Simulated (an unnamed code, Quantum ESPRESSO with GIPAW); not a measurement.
# How far relaxation moves the shieldings of BaTiO3 (Barioperovskite)

Aim: relax the atoms of BaTiO3 (Barioperovskite) and see how far that moves its NMR shieldings.

Program: Quantum ESPRESSO with GIPAW 8.0dev (patched build). Level of theory: DFT, PBEsol, plane-wave PAW (pslibrary 1.0.0 recipes), relaxation. Results are calculated unless marked as measured.

## Step 1: The starting structure

It takes space group Amm2 (No. 38, orthorhombic). The conventional cell has a = 3.986 Å, b = 5.674 Å, c = 5.690 Å, α = 90.00°, β = 90.00°, γ = 90.00°. Ba has 12 O at 2.77 to 2.92 Å nearest. Nearest to Ti lie 6 O at 1.93 to 2.09 Å. O has 2 Ti at 1.93 to 2.09 Å and 4 Ba at 2.81 to 2.84 Å nearest. O has 2 Ti at 2.00 Å and 4 Ba at 2.77 to 2.92 Å nearest. Farther neighbours and most contacts between anions are not listed.

## Step 2: Relaxing the atoms

The free atoms are relaxed at fixed cell.

relax.in reads:

```
&control
  calculation = 'relax'
  prefix = 'x'
  outdir = './tmp/'
  pseudo_dir = './'
  nstep = 50
  forc_conv_thr = 6.0d-04
  etot_conv_thr = 1.0d-05
/
&system
  ibrav = 0
  nat = 5
  ntyp = 3
  ecutwfc = 50
  ecutrho = 400
  nbnd = 20
/
&electrons
  conv_thr = 1.0d-08
  mixing_beta = 0.7
  electron_maxstep = 100
/
&ions
/
ATOMIC_SPECIES
  Ba 137.327 Ba.pbesol-spn-kjpaw_psl.1.0.0-gipaw.UPF
  Ti 47.867 Ti.pbesol-spn-kjpaw_psl.1.0.0-gipaw.UPF
  O 15.999 O.pbesol-n-kjpaw_psl.1.0.0-gipaw.UPF
CELL_PARAMETERS angstrom
  3.98550000 0.00000000 0.00000000
  0.00000000 2.83690000 2.84515000
  0.00000000 -2.83690000 2.84515000
ATOMIC_POSITIONS crystal
  Ba 0.00000000 0.00000000 0.00000000
  Ti 0.50000000 0.51240000 0.51240000
  O 0.50000000 0.99184000 0.50524000
  O 0.50000000 0.50524000 0.99184000
  O 0.00000000 0.48740000 0.48740000
K_POINTS automatic
  6 6 6 0 0 0
```

Run with:

```sh
> mpirun -np 4 pw.x -nk 4 -in relax.in > relax.out
```

What it wrote:

```text
In Ba.pbesol-spn-kjpaw_psl.1.0.0-gipaw.UPF the largest augmentation function (projectors 4 and 5, L = 2) is 20.3 times
     as large as its charge; the limit is 4.5
     Functions over the limit replaced by smooth ones with the moment of the charge, as mend_augmentation asks: 4
     This moves results (see INPUT_PW). Waves and levels in the save fit builds from 8.0dev_s219 on
     using ibrav=0 with symmetry is DISCOURAGED, use correct ibrav instead

     bravais-lattice index     =            0
     lattice parameter (alat)  =       7.5315  a.u.
     unit-cell volume          =     434.1688 (a.u.)^3
     number of atoms/cell      =            5
     number of atomic types    =            3
     number of electrons       =        40.00
     number of Kohn-Sham states=           20
     kinetic-energy cutoff     =      50.0000  Ry
     charge density cutoff     =     400.0000  Ry
     scf convergence threshold =      1.0E-08
     mixing beta               =       0.7000
     number of iterations used =            8  plain     mixing
     energy convergence thresh.=      1.0E-05
     force convergence thresh. =      6.0E-04
     Exchange-correlation= SLA-PW-PSX-PSC
                           (   1   4  10   8   0   0   0)
     nstep                     =           50

     celldm(1)=   7.531503  celldm(2)=   0.000000  celldm(3)=   0.000000
     celldm(4)=   0.000000  celldm(5)=   0.000000  celldm(6)=   0.000000

     crystal axes: (cart. coord. in units of alat)
               a(1) = (   1.000000   0.000000   0.000000 )
               a(2) = (   0.000000   0.711805   0.713875 )
               a(3) = (   0.000000  -0.711805   0.713875 )

     reciprocal axes: (cart. coord. in units 2 pi/alat)
               b(1) = (  1.000000  0.000000 -0.000000 )
               b(2) = ( -0.000000  0.702439  0.700402 )
               b(3) = (  0.000000 -0.702439  0.700402 )

     PseudoPot. # 1 for Ba read from file:
     ./Ba.pbesol-spn-kjpaw_psl.1.0.0-gipaw.UPF

     PseudoPot. # 2 for Ti read from file:
     ./Ti.pbesol-spn-kjpaw_psl.1.0.0-gipaw.UPF

     PseudoPot. # 3 for O  read from file:
     ./O.pbesol-n-kjpaw_psl.1.0.0-gipaw.UPF

     atomic species   valence    mass     pseudopotential
     Ba               10.00   137.32700     Ba( 1.00)
     Ti               12.00    47.86700     Ti( 1.00)
     O                 6.00    15.99900     O ( 1.00)

      4 Sym. Ops. (no inversion) found

   Cartesian axes

     site n.     atom                  positions (alat units)
         1        Ba     tau(   1) = (   0.0000000   0.0000000   0.0000000  )
         2        Ti     tau(   2) = (   0.5000000   0.0000000   0.7315794  )
         3        O      tau(   3) = (   0.5000000   0.3463645   1.0687284  )
         4        O      tau(   4) = (   0.5000000  -0.3463645   1.0687284  )
         5        O      tau(   5) = (   0.0000000   0.0000000   0.6958856  )

     number of k points=    52
                       cart. coord. in units 2pi/alat
        k(    1) = (   0.0000000   0.0000000   0.0000000), wk =   0.0092593
        k(    2) = (   0.0000000  -0.1170732   0.1167337), wk =   0.0370370
        k(    3) = (   0.0000000  -0.2341464   0.2334675), wk =   0.0370370
        k(    4) = (   0.0000000   0.3512196  -0.3502012), wk =   0.0185185
        k(    5) = (   0.0000000  -0.0000000   0.2334675), wk =   0.0185185
        k(    6) = (   0.0000000  -0.1170732   0.3502012), wk =   0.0370370
        k(    7) = (   0.0000000   0.4682929  -0.2334675), wk =   0.0370370
        k(    8) = (   0.0000000   0.3512196  -0.1167337), wk =   0.0370370
        k(    9) = (   0.0000000   0.2341464   0.0000000), wk =   0.0185185
        k(   10) = (   0.0000000  -0.0000000   0.4669350), wk =   0.0185185
[...]
k(   48) = (  -0.5000000   0.2341464   0.0000000), wk =   0.0185185
        k(   49) = (  -0.5000000  -0.0000000   0.4669350), wk =   0.0185185
        k(   50) = (  -0.5000000   0.5853661  -0.1167337), wk =   0.0370370
        k(   51) = (  -0.5000000   0.4682929   0.0000000), wk =   0.0185185
        k(   52) = (  -0.5000000   0.0000000  -0.7004024), wk =   0.0092593

     Dense  grid:    58547 G-vectors     FFT dimensions: (  48,  50,  50)

     Smooth grid:    20665 G-vectors     FFT dimensions: (  36,  36,  36)

     Check: negative core charge=   -0.000005

     Initial potential from superposition of free atoms

     starting charge      39.9830, renormalised to      40.0000
     Starting wfcs are   27 randomized atomic wfcs

     Self-consistent Calculation

     iteration #  1     ecut=    50.00 Ry     beta= 0.70
     Davidson diagonalization with overlap
     ethr =  1.00E-02,  avg # of iterations =  1.0

     total energy              =    -734.16005958 Ry
     estimated scf accuracy    <       2.31022070 Ry

     iteration #  2     ecut=    50.00 Ry     beta= 0.70
     Davidson diagonalization with overlap
     ethr =  5.78E-03,  avg # of iterations = 13.4

     total energy              =    -732.13165831 Ry
     estimated scf accuracy    <      25.47625893 Ry

     iteration #  3     ecut=    50.00 Ry     beta= 0.70
     Davidson diagonalization with overlap
     ethr =  5.78E-03,  avg # of iterations = 10.1

     total energy              =    -735.49015302 Ry
[...]
total energy              =    -735.71479260 Ry
     estimated scf accuracy    <       0.00531910 Ry

     iteration #  8     ecut=    50.00 Ry     beta= 0.70
     Davidson diagonalization with overlap
     ethr =  1.33E-05,  avg # of iterations =  6.8

     total energy              =    -735.71753474 Ry
     estimated scf accuracy    <       0.00536308 Ry

     iteration #  9     ecut=    50.00 Ry     beta= 0.70
     Davidson diagonalization with overlap
     ethr =  1.33E-05,  avg # of iterations =  2.5

     total energy              =    -735.72160381 Ry
     estimated scf accuracy    <       0.00598883 Ry

     iteration # 10     ecut=    50.00 Ry     beta= 0.70
     Davidson diagonalization with overlap
     ethr =  1.33E-05,  avg # of iterations = 12.4

     total energy              =    -735.73670664 Ry
     estimated scf accuracy    <       0.14533937 Ry

     [... 154 further iterations ...]
[...]
End of self-consistent calculation
     [one-electron energies left out]

!    total energy              =    -735.71846580 Ry
     total all-electron energy =    -18421.411650 Ry
[...]
The total energy is the sum of the following terms:
     one-electron contribution =     -68.98577179 Ry
     hartree contribution      =      60.33357889 Ry
     xc contribution           =     -60.83082531 Ry
     ewald contribution        =    -206.52366691 Ry
     one-center paw contrib.   =    -459.71178068 Ry

     convergence has been achieved in  12 iterations

     Forces acting on atoms (cartesian axes, Ry/au):

     atom    1 type  1   force =     0.00000000    0.00000000    0.00051905
     atom    2 type  2   force =     0.00000000   -0.00000000   -0.00000790
     atom    3 type  3   force =     0.00000000   -0.00020227   -0.00023730
     atom    4 type  3   force =     0.00000000    0.00020227   -0.00023730
     atom    5 type  3   force =     0.00000000   -0.00000000   -0.00003655

     Total force =     0.000682     Total SCF correction =     0.000010
     Energy error            =      1.1E-05 Ry
     Gradient error          =      5.2E-04 Ry/Bohr

     number of scf cycles    =   9
     number of bfgs steps    =   8

     energy             old  =    -735.7184543825 Ry
     energy             new  =    -735.7184657968 Ry

     CASE: energy            _new < energy            _old

     new trust radius        =       0.0016551370 bohr
     new conv_thr            =            1.0E-10 Ry

ATOMIC_POSITIONS (crystal)
Ba               0.0000000000        0.0068605874        0.0068605874
Ti               0.5000000000        0.5201987907        0.5201987907
O                0.5000000000        0.9843668717        0.4932559511
O                0.5000000000        0.4932559511        0.9843668717
O                0.0000000000        0.4921977991        0.4921977991

     XML data file
     NEW-OLD atomic charge density approx. for the potential

     Check: negative core charge=   -0.000005

     Self-consistent Calculation

[...]
Threshold (ethr) on eigenvalues was too large:
     Diagonalizing with lowered threshold

[...]
total energy              =    -735.71846639 Ry
[...]
iteration #  2     ecut=    50.00 Ry     beta= 0.70
     Davidson diagonalization with overlap
     ethr =  1.45E-09,  avg # of iterations =  5.3

     total energy              =    -735.71846656 Ry
     estimated scf accuracy    <       0.00000013 Ry

     iteration #  3     ecut=    50.00 Ry     beta= 0.70
     Davidson diagonalization with overlap
     ethr =  3.37E-10,  avg # of iterations =  6.3

     total energy              =    -735.71846661 Ry
     estimated scf accuracy    <       0.00000002 Ry

     iteration #  4     ecut=    50.00 Ry     beta= 0.70
     Davidson diagonalization with overlap
     ethr =  4.59E-11,  avg # of iterations =  7.1

     total energy              =    -735.71846662 Ry
     estimated scf accuracy    <          1.4E-09 Ry

     iteration #  5     ecut=    50.00 Ry     beta= 0.70
     Davidson diagonalization with overlap
     ethr =  3.52E-12,  avg # of iterations = 10.6

     total energy              =    -735.71846662 Ry
     estimated scf accuracy    <          1.9E-09 Ry

     iteration #  6     ecut=    50.00 Ry     beta= 0.70
     Davidson diagonalization with overlap
     ethr =  3.52E-12,  avg # of iterations =  6.7

     End of self-consistent calculation
     [one-electron energies left out]

!    total energy              =    -735.71846662 Ry
     total all-electron energy =    -18421.411651 Ry
     estimated scf accuracy    <          8.3E-11 Ry

     The total energy is the sum of the following terms:
     one-electron contribution =     -68.99385480 Ry
     hartree contribution      =      60.33808138 Ry
     xc contribution           =     -60.83122630 Ry
     ewald contribution        =    -206.51968088 Ry
     one-center paw contrib.   =    -459.71178603 Ry

     convergence has been achieved in   6 iterations

     Forces acting on atoms (cartesian axes, Ry/au):

     atom    1 type  1   force =     0.00000000    0.00000000    0.00033196
     atom    2 type  2   force =     0.00000000    0.00000000   -0.00012743
     atom    3 type  3   force =     0.00000000   -0.00022145   -0.00006740
     atom    4 type  3   force =     0.00000000    0.00022145   -0.00006740
     atom    5 type  3   force =     0.00000000   -0.00000000   -0.00006973

     Total force =     0.000488     Total SCF correction =     0.000011
     Energy error            =      8.2E-07 Ry
     Gradient error          =      3.3E-04 Ry/Bohr

     bfgs converged in  10 scf cycles and   9 bfgs steps
     (criteria: energy <  1.0E-05 Ry, force <  6.0E-04 Ry/Bohr)

     End of BFGS Geometry Optimization

     Final energy             =    -735.7184666212 Ry

     File ./tmp/x.bfgs deleted, as requested
Begin final coordinates

ATOMIC_POSITIONS (crystal)
Ba               0.0000000000        0.0068605874        0.0068605874
Ti               0.5000000000        0.5201987907        0.5201987907
O                0.5000000000        0.9843668717        0.4932559511
O                0.5000000000        0.4932559511        0.9843668717
O                0.0000000000        0.4921977991        0.4921977991
End final coordinates

     XML data file, charge density, pseudopotentials, collected wavefunctions

   JOB DONE.
```

The job ended after 5.7 min (4 MPI ranks of Arm Neoverse V2, shared host; peak memory 0.69 GiB).

The steps of the relaxation:

```
step  energy less that of the first step (eV)  largest force (eV/Å)
   1                                   0.0000                0.2762
   2                                  -0.0051                0.2557
   3                                  -0.0102                0.2319
   4                                  -0.0170                0.1922
   5                                  -0.0245                0.1262
   6                                  -0.0281                0.1155
   7                                  -0.0287                0.0700
   8                                  -0.0291                0.0317
   9                                  -0.0293                0.0133
  10                                  -0.0293                0.0085
```

The atoms that moved most (Å):

```
atom     dx      dy      dz  length
  O4  0.000  -0.013  -0.055   0.057
  O3  0.000   0.013  -0.055   0.057
 Ti2  0.000   0.000   0.044   0.044
 Ba1  0.000   0.000   0.039   0.039
  O5  0.000   0.000   0.027   0.027
```

The relaxed structure:

```cif
data_structure
_symmetry_space_group_name_H-M 'P 1'
_symmetry_Int_Tables_number 1
_cell_length_a 3.9855
_cell_length_b 4.0178
_cell_length_c 4.0178
_cell_angle_alpha 89.834
_cell_angle_beta 90.000
_cell_angle_gamma 90.000
_cell_volume 64.34
loop_
_atom_site_label
_atom_site_type_symbol
_atom_site_fract_x
_atom_site_fract_y
_atom_site_fract_z
_atom_site_occupancy
Ba1 Ba 0.00000 0.00686 0.00686 1
Ti2 Ti 0.50000 0.52020 0.52020 1
O3 O 0.50000 0.98437 0.49326 1
O4 O 0.50000 0.49326 0.98437 1
O5 O 0.00000 0.49220 0.49220 1
```

The relaxation ends 5.9 meV an atom lower, with a largest force of 0.0085 eV/Å.

## Step 3: Shieldings on the relaxed structure

The current that a uniform magnetic field induces gives the shielding at each nucleus.

pw.x and gipaw.x (a patched development version of Quantum ESPRESSO), PBEsol, 60 Ry, mesh 7×7×7.

nmr.in reads:

```
&inputgipaw
  job = 'nmr'
  prefix = 'x'
  tmp_dir = './tmp/'
  restart_mode = 'from_scratch'
  verbosity = 'low'
  q_gipaw = 0.01
  spline_ps = .true.
  conv_threshold = 1.0d-11
  use_nmr_macroscopic_shape = .false.
  pawproj(1) = .true.
  pawproj(2) = .true.
  pawproj(3) = .true.
/
```

Run with:

```sh
> mpirun -np 4 gipaw.x -in nmr.in > nmr.out
```

What it wrote:

```text
[banner, memory and clock lines left out]
[a note of our patched build left out]

     Parallelizing q-star over 1 images

     IMPORTANT: XC functional enforced from input :
     Exchange-correlation= PBESOL
                           (   1   4  10   8   0   0   0)
     Any further DFT definition will be discarded
     Please, verify this is what you really want

     In Ba.pbesol-spn-kjpaw_psl.1.0.0-gipaw.UPF the largest augmentation function (projectors 4 and 5, L = 2) is 20.3 times
     as large as its charge; the limit is 4.5
     Functions over the limit replaced by smooth ones with the moment of the charge, as in the saved run: 4

     Check: negative core charge=   -0.000002
[...]
projs nearly linearly dependent: l=0  n1,n2= 1, 2  s=  0.99040722
[...]
alpha_pv=    112.0294 eV

     spline_ps is .false., expect some extrapolation errors

     q-space interpolation up to    72.00 Rydberg

     GIPAW job: nmr
     NMR macroscopic correction: no
[...]
Computing the magnetic susceptibility     isolve=0    ethr=  0.1000E-10
[...]
Atom  4  O   pos: (  0.500000 -0.349575  1.054838)  para_lq sigma:        -250.58
[...]
Atom  5  O   pos: (  0.000000 -0.000000  0.702736)  para_lq sigma:        -248.83
[...]
Total NMR chemical shifts in ppm: ---------------------------------------
     (adopting the Simpson convention for anisotropy and asymmetry)-----------

     Atom  1  Ba  pos: (  0.000000 -0.000000  0.009795)  Total sigma:        4784.32
[...]
Ba      1    anisotropy:     35.14    eta:    0.3903
[...]
Atom  2  Ti  pos: (  0.500000  0.000000  0.742714)  Total sigma:        -359.07
[...]
Ti      2    anisotropy:     73.79    eta:    0.1124
[...]
Atom  3  O   pos: (  0.500000  0.349575  1.054838)  Total sigma:        -351.91
[...]
O       3    anisotropy:    500.54    eta:    0.1329
[...]
Atom  4  O   pos: (  0.500000 -0.349575  1.054838)  Total sigma:        -351.91
[...]
Atom  5  O   pos: (  0.000000 -0.000000  0.702736)  Total sigma:        -323.14
[...]
O       5    anisotropy:    427.86    eta:    0.0635
[...]
```

Elapsed: 12 min, on 4 MPI ranks; peak memory 0.56 GiB.

Before and after:

```
site  atom no.  mean bond before (Å)  after (Å)  σ_iso before (ppm)  after (ppm)
  Ba         1                 2.834      2.835              4770.7       4784.3
  Ti         2                 2.005      2.008              -392.0       -359.1
O(1)         3                 2.556      2.558              -361.6       -351.9
O(2)         5                 2.560      2.561              -349.9       -323.1
```

## Step 4: What came out

```json
{
 "σ_iso of Ba": "4784 ppm",
 "σ_iso of Ti": "-359 ppm",
 "σ_iso of O(1)": "-351.9 ppm",
 "σ_iso of O(2)": "-323.1 ppm"
}
```

What this shows: The largest change of shielding is +32.9 ppm, on Ti. The largest move of an atom is 0.057 Å in the cell's frame. Spin-orbit coupling is missing, which matters for Ba; it can also move field gradients at such atoms, by some per cent and up to a factor of two. The scalar-relativistic files are used with non-relativistic response operators, which weighs most on the heavy atoms' own shieldings. In PBE checks against another PAW code, field gradients made this way came out (cores as stored) 4 to 9 % larger on O (three silicas and corundum) and 6 % smaller on Al (corundum alone). This build of gipaw.x prints that it is not audited and that its numbers are no references by themselves. The session's other runs are not shown; 0 of its 10 runs failed.

[Banner, clock, file and message-heading lines were taken out of the pw.x and gipaw.x logs.]

[Logs are printed without paths, hosts, clocks, repeated set-up lines and the standing remarks that a program may print on its own settings, such as how far it seeks lower states.]

[Hosts, paths, dates, database ids (printed as entryN), source tags and the programs' standing remarks are cut or masked in the printed files.]
